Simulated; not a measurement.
# How fast states decay through LiCNO

Aim: the decay constants that govern tunnelling through LiCNO.

Calculated with an electronic-structure code; PBE DFT, plane waves, PAW files, in the first sound run; inputs show where later runs differ.

## Step 1: Starting point

Symmetry: R3m, No. 160, trigonal system. The conventional cell has a = 3.288 Å, b = 3.288 Å, c = 14.286 Å, α = 90.00°, β = 90.00°, γ = 120.00°. Li has 3 N at 2.18 Å and 3 O at 2.28 Å nearest. Nearest to C lie 1 N at 1.19 Å and 1 O at 1.23 Å. Nearest to N lie 1 C at 1.19 Å and 3 Li at 2.18 Å. O has 1 C at 1.23 Å and 3 Li at 2.28 Å nearest. Farther neighbours and most contacts between anions are not listed.

## Step 2: Band edges

The energy window and the wavevectors of the next steps follow from the band edges, so these are searched first, off the mesh as well.

Input file input.yaml:

```yaml
crystal:
  lattice:
    - [1.6439881806, 0.9491570186, 4.7620539288]
    - [-1.6439881806, 0.9491570186, 4.7620539288]
    - [0.0, -1.8983140372, 4.7620539288]
  atoms:
    - { symbol: Li, position: [0.005259, 0.005259, 0.005259] }
    - { symbol: C, position: [0.497462, 0.497462, 0.497462] }
    - { symbol: "N", position: [0.41396, 0.41396, 0.41396] }
    - { symbol: O, position: [0.583319, 0.583319, 0.583319] }
kpoints:
  mp_grid: { grid: [8, 8, 8] }
  band_path: { path: [VBM, CBM], npoints: 30 }
scf:
  occupations: { method: fixed }
hamiltonian:
  xc: pbe
output:
  eigenvalues: true
```

Command:

```sh
dft run input.yaml --threads 2 --pin off --max-ram 4096MiB --backend cpu --events-out ev --progress --plain --runs-dir out
```

Numbers of over 12 decimals in the logs are rounded to 6 here.

Log:

```text
basis.fft_grid_basis auto: the FFT boxes are laid along the combinations [[1, 0, -1], [0, 1, -1], [0, 0, 1]] of the cell's own vectors, 3.288, 3.288 and 5.126 Å long. The dense box has 24×24×36 points. Along the cell's own vectors, as sized, it would have 36×36×36, 2.25 times as many. Of the 6 symmetry operations that the crystal satisfies within crystal.symmetry.tolerance (time reversal apart; of a slab, those that  [...]
Engine: dft, aarch64-unknown-linux-gnu
Pseudopotentials: kind: paw
Pseudopotential: Li, paw, valence charge 3, recommended cutoff 420 eV (normal), Li.paw
Pseudopotential: C, paw, valence charge 4, recommended cutoff 420 eV (normal), C.paw
Pseudopotential: N, paw, valence charge 5, recommended cutoff 420 eV (normal), N.paw
Pseudopotential: O, paw, valence charge 6, recommended cutoff 420 eV (normal), O.paw
Functional definition: PBE
  parameter kappa = 0.804
  parameter beta = 0.066725
  exchange = pbe_x(kappa = kappa, mu = beta*pi^2/3)
  correlation = pbe_c(beta = beta)
Crystal: 4 atoms, lattice volume = 44.584 Å³
Basis set: ecut = 420 eV, 885 PW (Γ), FFT grids on a1−a3, a2−a3, a3
Bands: 13, of which v1, the nominal top of the filled ones, is band 9 counted from 1 (8 counted from 0)
Symmetry: 6 space group operations
Space group: R3m (ITA 160), of the structure as read, at distance tolerance 3.5e-5 Å
k-points: 65 of 512 (time reversal used)
Non-local potential: Li, projectors of the file, l = 0: 3, l = 1: 2, l = 2: 1
Non-local potential: C, projectors of the file, l = 0: 2, l = 1: 2, l = 2: 1
Non-local potential: N, projectors of the file, l = 0: 2, l = 1: 2, l = 2: 1
Non-local potential: O, projectors of the file, l = 0: 2, l = 1: 2, l = 2: 1
PAW form: soft (Blöchl's): semilocal exchange-correlation on the pseudo side does not see the compensation charge
PAW one-centre angular grid: Li, 110 points (default); XC on 64 Gauss nodes
PAW one-centre angular grid: C, 110 points (default); XC on 64 Gauss nodes
PAW one-centre angular grid: N, 110 points (default); XC on 64 Gauss nodes
PAW one-centre angular grid: O, 110 points (default); XC on 64 Gauss nodes
Initial density: superposition of atomic densities (neutral atoms: chi_scale 0, normalization atom), corrected by the library's trained network
Initial wavefunctions: pseudopotential atomic-orbital guess
Functional: x = pbe(κ = 0.804, μ = 0.219515), c = pbe(β = 0.066725)
SCF iter   1: F=—  HF=-1408.527650 eV  |F-HF|=—  |Δ(HF+E_count)|=         —  Δρ=2.83e-3  dr2=3.62e-3  ethr=1.77e-3  ⟨swp⟩=3.8  Hψ=4033  notcnv=0  defer=95
preconditioner: auto → none  [insulator: Δε(μ)=4.790 eV  Ē_g=15.421 eV  n_scr=8 (ndim 8)  ℏωp=22.2 eV  f_vac=0.015  ε∞_Penn≈3.1]
SCF iter   2: F=—  HF=-1408.529719 eV  |F-HF|=—  |Δ(HF+E_count)|=   2.07e-3  Δρ=2.65e-3  dr2=3.62e-3  ethr=2.01e-5  ⟨swp⟩=2.0  Hψ=1956  notcnv=0  defer=124
SCF iter   3: F=—  HF=-1408.529185 eV  |F-HF|=—  |Δ(HF+E_count)|=   5.34e-4  Δρ=7.34e-4  dr2=1.47e-4  ethr=2.01e-5  ⟨swp⟩=2.0  Hψ=1181  notcnv=0  defer=125
SCF iter   4: F=—  HF=-1408.529617 eV  |F-HF|=—  |Δ(HF+E_count)|=   4.32e-4  Δρ=2.16e-4  dr2=6.61e-6  ethr=8.17e-7  ⟨swp⟩=2.0  Hψ=1381  notcnv=0  defer=105
SCF iter   5: F=—  HF=-1408.529687 eV  |F-HF|=—  |Δ(HF+E_count)|=   6.99e-5  Δρ=8.64e-5  dr2=2.20e-6  ethr=3.67e-8  ⟨swp⟩=2.0  Hψ=1368  notcnv=0  defer=31
SCF iter   6: F=—  HF=-1408.529693 eV  |F-HF|=—  |Δ(HF+E_count)|=   5.57e-6  Δρ=3.40e-5  dr2=2.86e-7  ethr=1.22e-8  ⟨swp⟩=2.1  Hψ=1297  notcnv=0  defer=78
SCF iter   7: F=-1408.529694 eV  HF=-1408.529694 eV  |F-HF|=3.41e-8  |Δ(HF+E_count)|=   9.75e-7  Δρ=8.78e-6  dr2=1.20e-8  ethr=5.56e-10  ⟨swp⟩=5.1  Hψ=3367  notcnv=0
SCF 1 converged in 7 iterations: F = -1408.529694 eV  dr2 = 1.20e-8
  greatest PAW one-centre occupation: 1.000 electrons in one spin orbital (limit 2), on the Li atom at site 0 (counted from 0), in its partial waves of l = 0
NSCF: frozen V_eff on 32 k-points
NSCF: frozen V_eff on 32 k-points
[...]
SCF converged after 7 iterations
Free energy (F): -1408.529694 eV
Harris-Foulkes:  -1408.529694 eV  (|F-HF|=3.41e-8)
Internal energy: -1408.529694 eV  (E = F + TS)
E sigma→0 (E₀):  -1408.529694 eV
Fermi energy:    1.701530 eV
--- Per-component energies (eV) ---
  E_band       = -172.720566
  E_kinetic    = 415.217979
  E_local      = -993.907059  (includes V_loc(G=0)·N_el)
  E_nonlocal   = 89.931073
  E_hartree    = 315.804492
  E_xc         = -190.396161
  E_vxc        = -240.530674  (∫ρ·V_xc dr)
  E_paw        = -406.249873  (= ΣΔE_a)
  E_vpaw       = -75.042467  (= ΣTr[D̂ρ^β])
  E_aug_tail   = 0.002589  (compensation charges beyond the density's cutoff)
  E_ewald      = -638.932734
  E_smearing   = -0.000000  (= −TS)
  E_closure    = -0.000000  (closes the sum)
  Σ components = -1408.529694   (vs F -1408.529694, Δ=0.00e0)
--- Band table (eV; the first three rows and the last of 65) ---
  k-point 0: bands = [... 5 lower, -2.1514, -1.6541, 1.5484, 1.5484, 6.5136, 9.5747, 9.5747, 11.1407]
  k-point 1: bands = [... 5 lower, -2.1979, -1.6392, 1.2683, 1.4600, 7.0133, 9.2323, 9.5575, 11.6045]
  k-point 2: bands = [... 5 lower, -2.3073, -1.6249, 0.6911, 1.2547, 7.9928, 8.6334, 9.5171, 12.6454]
  k-point 64: bands = [... 5 lower, -2.2065, -2.2065, 1.7015, 1.7015, 6.8731, 9.3914, 9.3914, 11.7333]
```

Wall time 12 s (2 threads of Arm Neoverse N1, shared host); peak memory 0.31 GiB; 17 s of CPU time.

Numbers from this step:

* free energy: -1408.5297 eV
* Fermi energy: 1.702 eV
* gap on the k-mesh: 4.812 eV
* gap on path: 4.812 eV, by band count; negative where bands overlap
* direct gap on path: 4.965 eV
* edge places on path: 0, 0.6097 1/A along the path

Electronic bands along the path, in eV, zero at the Fermi level (highest filled level under fixed occupations); v1 is the highest filled band, c1 the lowest empty one:

```csv
point,v4,v3,v2,v1,c1,c2,c3
VBM,-3.92,-3.91,-0.02,0.00,5.19,7.68,7.69
halfway,-3.88,-3.66,-0.10,-0.08,4.99,7.77,7.81
CBM,-3.85,-3.36,-0.15,-0.15,4.81,7.87,7.87
```

The electronic bands as a text plot (rows in eV, shown from -7.3 to 7.7 only; labels by their first letter):

```
    7.4 |++++++++
    6.7 |
    6.1 |
    5.5 |+
    4.9 | +++++++++++++++++++++++++++++++++++++++++++++++++++++++
    4.2 |
    3.6 |
    3.0 |
    2.4 |
    1.7 |
    1.1 |
    0.5 |
   -0.1 |********************************************************
   -0.8 |
   -1.4 |
   -2.0 |
   -2.6 |
   -3.3 |                                 ***********************
   -3.9 |********************************************************
   -4.5 |
   -5.1 |
   -5.8 |
   -6.4 |
   -7.0 |********************************************************
         V                                                      C
```

The searched edges give 4.81 eV, as on the mesh.

## Step 3: Complex bands, plane (001), k-mesh 8×8×8

This step: PBE DFT, plane waves, PAW files; complex bands by layer matching along the plane's normal.

The same crystal is laid in a cell whose first two vectors span the (001) plane (indices of the standard conventional cell, whose axes can be ordered otherwise than in the bulk input). At fixed energy and wavevector in the plane the solver finds all kz, real and complex. A few wavevectors are listed, (0, 0), (0.026, 0.026) and (0.5, 0) in units of the plane's reciprocal vectors; the slowest state needn't be among them.

Input file input.yaml:

```yaml
crystal:
  lattice:
    - [3.2879763612, 0.0, 0.0]
    - [1.6439881806, 2.8474710558, 0.0]
    - [-1.6439881806, 0.9491570186, 4.7620539288]
  atoms:
    - { symbol: Li, position: [0.989482, 0.005259, 0.984223] }
    - { symbol: C, position: [0.005076, 0.497462, 0.507614] }
    - { symbol: "N", position: [0.17208, 0.41396, 0.75812] }
    - { symbol: O, position: [0.833362, 0.583319, 0.250043] }
kpoints:
  mp_grid: { grid: [8, 8, 8] }
scf:
  occupations: { method: fixed }
hamiltonian:
  xc: pbe
output:
  eigenvalues: true
  transmission:
    leads: [[0, 0]]
    kpoints: [[0.0, 0.0], [0.026, 0.026], [0.5, 0.0]]
    e_range: [-1.0, 5.81]
    de: 0.11
```

Log:

```text
[...]
Crystal: 4 atoms, lattice volume = 44.584 Å³
Basis set: ecut = 420 eV, 885 PW (Γ)
Bands: 13, of which v1, the nominal top of the filled ones, is band 9 counted from 1 (8 counted from 0)
Symmetry: 6 space group operations
[...]
k-points: 65 of 512 (time reversal used)
[...]
SCF iter   1: F=—  HF=-1408.527656 eV  |F-HF|=—  |Δ(HF+E_count)|=         —  Δρ=2.84e-3  dr2=3.62e-3  ethr=1.77e-3  ⟨swp⟩=3.8  Hψ=4036  notcnv=0  defer=93
[...]
SCF iter   7: F=-1408.529695 eV  HF=-1408.529695 eV  |F-HF|=3.44e-8  |Δ(HF+E_count)|=   9.19e-7  Δρ=8.77e-6  dr2=1.20e-8  ethr=5.56e-10  ⟨swp⟩=5.1  Hψ=3349  notcnv=0
SCF 1 converged in 7 iterations: F = -1408.529695 eV  dr2 = 1.20e-8
[...]
transmission: 7 of 21 steps passed
transmission: 14 of 21 steps passed
transmission: 21 of 21 steps passed
SCF converged after 7 iterations
Free energy (F): -1408.529695 eV
[...]
Internal energy: -1408.529695 eV  (E = F + TS)
E sigma→0 (E₀):  -1408.529695 eV
Fermi energy:    1.701530 eV
[...]
--- Band table (eV; the first three rows and the last of 65) ---
  k-point 0: bands = [... 5 lower, -2.1514, -1.6541, 1.5484, 1.5484, 6.5136, 9.5747, 9.5747, 11.1407]
  k-point 1: bands = [... 5 lower, -2.1598, -1.7554, 1.5707, 1.5707, 6.5724, 9.5473, 9.5473, 11.1747]
  k-point 2: bands = [... 5 lower, -2.1793, -2.0097, 1.6246, 1.6246, 6.7059, 9.4829, 9.4829, 11.3125]
  k-point 64: bands = [... 5 lower, -3.0926, -1.7104, 0.3244, 0.5322, 7.6234, 8.5933, 11.1475, 13.0763]
--- Transmission ---
  basis      : 85 plane waves across, 7 finite elements along
  points     : 3, as listed
  energies   : 62 from -1.000000 to 5.710000 eV about the Fermi level, 0.110000 eV apart; the leads are filled to 2.406039 eV, and channels, transmission and decay are at 2.410000 eV
  crystal 0  : C1N1Li1O1, at the sites [0, 0], period 4.7621 Å: whole cells are its period
    offset         : up to 0.0000 Å between an atom of the period and one for which it stands
    channels       : 0.000000e0 a spin
    conductance    : none, the energies end too early or step too widely for 300 K: set another output.transmission.e_range or a lower de, or, where they end at an eighth of basis.ecutwfc, a higher one
    slowest decay  : 0.5514 /Å at (0.5000, 0.0000)
```

Wall time 21 s (2 threads); peak memory 0.32 GiB; 21 s of CPU time.

Numbers from this step:

- level to which the leads are filled: 2.406 eV from the Fermi level
- decay constant at the filling level, zone centre: 0.6003 Å⁻¹
- decay constant at the filling level, slowest listed point: 0.5514 Å⁻¹

K parallel (0, 0); values up to 1.5 1/Å, a degenerate pair printed once or twice; energies at which all values exceed this have no row. The Im kz of the slowest decaying states by energy, zero at the highest filled level on the SCF mesh:

| energy (eV) | decay 1 (Å⁻¹) | decay 2 (Å⁻¹) | decay 3 (Å⁻¹) | decay 4 (Å⁻¹) |
| --- | --- | --- | --- | --- |
| -1.00 | 0.578 | 0.665 | - | - |
| -0.67 | 0.574 | 0.596 | - | - |
| -0.34 | 0.400 | 0.610 | 1.47 | - |
| -0.01 | 0.621 | 1.44 | - | - |
| 0.32 | 0.485 | 0.628 | 1.41 | - |
| 0.65 | 0.609 | 0.632 | 1.38 | - |
| 0.98 | 0.633 | 0.681 | 1.35 | - |
| 1.31 | 0.631 | 0.730 | 1.32 | - |
| 1.64 | 0.625 | 0.766 | 1.29 | - |
| 1.97 | 0.617 | 0.793 | 1.25 | - |
| 2.30 | 0.605 | 0.812 | 1.22 | - |
| 2.74 | 0.583 | 0.830 | 1.17 | - |
| 3.07 | 0.560 | 0.839 | 1.13 | 1.48 |
| 3.40 | 0.531 | 0.844 | 1.09 | 1.45 |
| 3.73 | 0.493 | 0.845 | 1.05 | 1.42 |
| 4.06 | 0.441 | 0.844 | 1.01 | 1.39 |
| 4.39 | 0.360 | 0.839 | 0.960 | 1.36 |
| 4.72 | 0.190 | 0.830 | 0.906 | 1.33 |
| 5.05 | 0.818 | 0.843 | 1.29 | - |
| 5.38 | 0.336 | 0.761 | 0.801 | 1.26 |
| 5.71 | 0.596 | 0.780 | 1.23 | - |

K parallel (0.026, 0.026); values up to 1.5 1/Å, a degenerate pair printed once or twice; energies at which all values exceed this have no row. Im kz of the slowest decaying states against energy, zero at the highest filled level on the SCF mesh:

```
energy (eV)  decay 1 (Å⁻¹)  decay 2 (Å⁻¹)  decay 3 (Å⁻¹)  decay 4 (Å⁻¹)
      -1.00          0.580          0.650          0.657              -
      -0.67          0.562          0.567          0.594              -
      -0.34          0.380          0.391          0.609           1.48
      -0.01         0.0115          0.620           1.45              -
       0.32          0.479          0.482          0.628           1.42
       0.65          0.602          0.602          0.632           1.39
       0.98          0.633          0.673          0.674           1.36
       1.31          0.631          0.721          0.722           1.33
       1.64          0.626          0.756          0.758           1.29
       1.97          0.618          0.782          0.784           1.26
       2.30          0.606          0.800          0.803           1.22
       2.74          0.584          0.818          0.820           1.18
       3.07          0.562          0.825          0.828           1.14
       3.40          0.534          0.829          0.832           1.10
       3.73          0.496          0.830          0.832           1.06
       4.06          0.445          0.827          0.830           1.01
       4.39          0.367          0.821          0.823          0.966
       4.72          0.210          0.812          0.814          0.912
       5.05          0.799          0.800          0.849           1.31
       5.38          0.316          0.770          0.780          0.782
       5.71          0.594          0.597          0.754          0.759
```

K parallel (0.5, 0); values up to 1.5 1/Å, a degenerate pair printed once or twice; energies at which all values exceed this have no row. Table of Im kz of the slowest decaying states by energy, zero at the highest filled level on the SCF mesh:

```csv
energy (eV),decay 1 (Å⁻¹),decay 2 (Å⁻¹),decay 3 (Å⁻¹)
-1.00,0.293,0.435,-
-0.78,0.143,0.469,-
-0.67,0.484,-,-
-0.45,0.507,-,-
-0.23,0.526,-,-
-0.12,0.174,0.535,-
-0.01,0.246,0.542,-
0.10,0.295,0.549,-
0.32,0.364,0.561,-
0.43,0.389,0.566,-
0.65,0.430,0.574,-
0.76,0.446,0.578,-
0.98,0.474,0.584,-
1.20,0.495,0.588,-
1.31,0.504,0.590,-
1.53,0.519,0.592,-
1.75,0.531,0.593,-
1.86,0.536,0.592,-
2.08,0.544,0.591,-
2.30,0.549,0.589,-
2.41,0.551,0.587,-
2.63,0.554,0.583,-
2.85,0.554,0.577,-
2.96,0.554,0.574,-
3.18,0.552,0.566,1.49
3.40,0.548,0.557,1.47
3.51,0.546,0.552,1.46
3.73,0.540,0.540,1.44
3.95,0.526,0.532,1.42
4.06,0.518,0.528,1.41
4.28,0.501,0.517,1.39
4.39,0.491,0.512,1.38
4.61,0.469,0.498,1.36
4.83,0.443,0.483,1.34
4.94,0.427,0.474,1.33
5.16,0.389,0.455,1.31
5.38,0.336,0.433,1.28
5.49,0.297,0.421,1.27
5.71,0.245,0.393,1.25
```

At the listed wavevectors the last open channel is at -0.01 eV and the next at +4.83 eV on the grid. At +2.41 eV, the grid energy nearest the filling level (the middle of the gap on the SCF mesh), the slowest state at the listed wavevectors decays with κ = 0.551 Å⁻¹, its amplitude falling by e over 1.8 Å. Through 1 nm of this crystal that state's transmission falls by exp(−2 × 0.551 Å⁻¹ × 10 Å) = 1.6e-5.

## Step 4: Decay over the two-dimensional zone, plane (001), k-mesh 8×8×8

The listed points could miss the slowest state, so one energy near mid-gap is solved on a mesh of 20×20.

Changes to input.yaml since step 3:

```diff
@@ -18,6 +18,2 @@
   eigenvalues: true
-  transmission:
-    leads: [[0, 0]]
-    kpoints: [[0.0, 0.0], [0.026, 0.026], [0.5, 0.0]]
-    e_range: [-1.0, 5.81]
-    de: 0.11
+  transmission: { leads: [[0, 0]], kmesh: [20, 20], e_range: [2.41, 2.42], de: 0.05 }
```

Log:

```text
[...]
Crystal: 4 atoms, lattice volume = 44.584 Å³
Basis set: ecut = 420 eV, 885 PW (Γ)
Bands: 13, of which v1, the nominal top of the filled ones, is band 9 counted from 1 (8 counted from 0)
Symmetry: 6 space group operations
[...]
k-points: 65 of 512 (time reversal used)
[...]
SCF iter   1: F=—  HF=-1408.527656 eV  |F-HF|=—  |Δ(HF+E_count)|=         —  Δρ=2.84e-3  dr2=3.62e-3  ethr=1.77e-3  ⟨swp⟩=3.8  Hψ=4036  notcnv=0  defer=93
[...]
SCF iter   7: F=-1408.529695 eV  HF=-1408.529695 eV  |F-HF|=3.44e-8  |Δ(HF+E_count)|=   9.19e-7  Δρ=8.77e-6  dr2=1.20e-8  ethr=5.56e-10  ⟨swp⟩=5.1  Hψ=3349  notcnv=0
SCF 1 converged in 7 iterations: F = -1408.529695 eV  dr2 = 1.20e-8
[...]
transmission: 48 of 264 steps passed
transmission: 72 of 264 steps passed
[...]
transmission: 264 of 264 steps passed
SCF converged after 7 iterations
Free energy (F): -1408.529695 eV
[...]
Internal energy: -1408.529695 eV  (E = F + TS)
E sigma→0 (E₀):  -1408.529695 eV
Fermi energy:    1.701530 eV
[...]
--- Band table (eV; the first three rows and the last of 65) ---
  k-point 0: bands = [... 5 lower, -2.1514, -1.6541, 1.5484, 1.5484, 6.5136, 9.5747, 9.5747, 11.1407]
  k-point 1: bands = [... 5 lower, -2.1598, -1.7554, 1.5707, 1.5707, 6.5724, 9.5473, 9.5473, 11.1747]
  k-point 2: bands = [... 5 lower, -2.1793, -2.0097, 1.6246, 1.6246, 6.7059, 9.4829, 9.4829, 11.3125]
  k-point 64: bands = [... 5 lower, -3.0926, -1.7104, 0.3244, 0.5322, 7.6234, 8.5933, 11.1475, 13.0763]
--- Transmission ---
  basis      : 85 plane waves across, 6 finite elements along
  points     : 44, standing for a mesh of 20 x 20
  energies   : 1 from 2.410000 to 2.410000 eV about the Fermi level; the leads are filled to 2.406039 eV, and channels, transmission and decay are at 2.410000 eV
  crystal 0  : C1N1Li1O1, at the sites [0, 0], period 4.7621 Å: whole cells are its period
[...]
channels       : 0.000000e0 a spin
    conductance    : none, crystal 0 has no channel at the energies, or these end too early or step too widely for 300 K: set another output.transmission.e_range or a lower de, or, where they end at an eighth of basis.ecutwfc, a higher one
    slowest decay  : 0.5514 /Å at (0.5000, 0.0000)
```

Run time: 13 s. Hardware: 2 threads; peak memory 0.32 GiB; 19 s of CPU time.

Numbers from this step:

```
least decay constant on the mesh : 0.5514 Å⁻¹
```

Slowest decay constant (1/Å; 0 where a channel is open) over k1 and k2. At 2.4100 eV from the Fermi level.

Values, 12 rows by 16 columns, each cell a mean:
```
0.554 0.556 0.560 0.567 0.564 0.559 0.555 0.554 0.557 0.559 0.564 0.567 0.565 0.562 0.559 0.555
0.559 0.563 0.569 0.573 0.564 0.560 0.560 0.560 0.563 0.569 0.577 0.579 0.570 0.563 0.561 0.560
0.564 0.566 0.568 0.568 0.565 0.565 0.567 0.571 0.583 0.597 0.607 0.599 0.582 0.572 0.566 0.565
0.560 0.559 0.559 0.562 0.567 0.579 0.594 0.613 0.626 0.633 0.634 0.628 0.604 0.587 0.573 0.566
0.555 0.555 0.558 0.563 0.575 0.600 0.625 0.627 0.617 0.616 0.624 0.635 0.608 0.581 0.566 0.561
0.552 0.555 0.560 0.566 0.589 0.621 0.626 0.611 0.603 0.609 0.624 0.627 0.589 0.568 0.561 0.556
0.554 0.559 0.564 0.579 0.613 0.633 0.619 0.610 0.612 0.623 0.630 0.603 0.572 0.562 0.558 0.553
0.560 0.565 0.573 0.591 0.617 0.633 0.629 0.626 0.626 0.623 0.604 0.582 0.566 0.562 0.558 0.557
0.564 0.566 0.572 0.580 0.597 0.615 0.624 0.618 0.598 0.583 0.574 0.568 0.565 0.564 0.563 0.563
0.561 0.562 0.562 0.566 0.577 0.587 0.585 0.574 0.565 0.562 0.562 0.562 0.567 0.573 0.571 0.564
0.556 0.558 0.560 0.563 0.568 0.570 0.566 0.561 0.558 0.556 0.556 0.559 0.566 0.569 0.562 0.557
0.552 0.554 0.558 0.562 0.565 0.562 0.559 0.555 0.552 0.553 0.556 0.561 0.565 0.562 0.557 0.553
```
Columns: k1 (b1) from -0.5 to 0.45; rows upwards: k2 (b2) from -0.5 to 0.45.

The least value on the mesh is 0.551 Å⁻¹ at +2.41 eV. At that energy the listed points give about 0.551 Å⁻¹ by interpolation, so the mesh holds no clearly slower state.

(Continued in part 2 of 3.)

[Logs are printed without paths, hosts, clocks, repeated set-up lines and the standing remarks that a program may print on its own settings, such as how far it seeks lower states.]

[Hosts, paths, dates, database ids (printed as entryN), source tags and the programs' standing remarks are cut or masked in the printed files.]
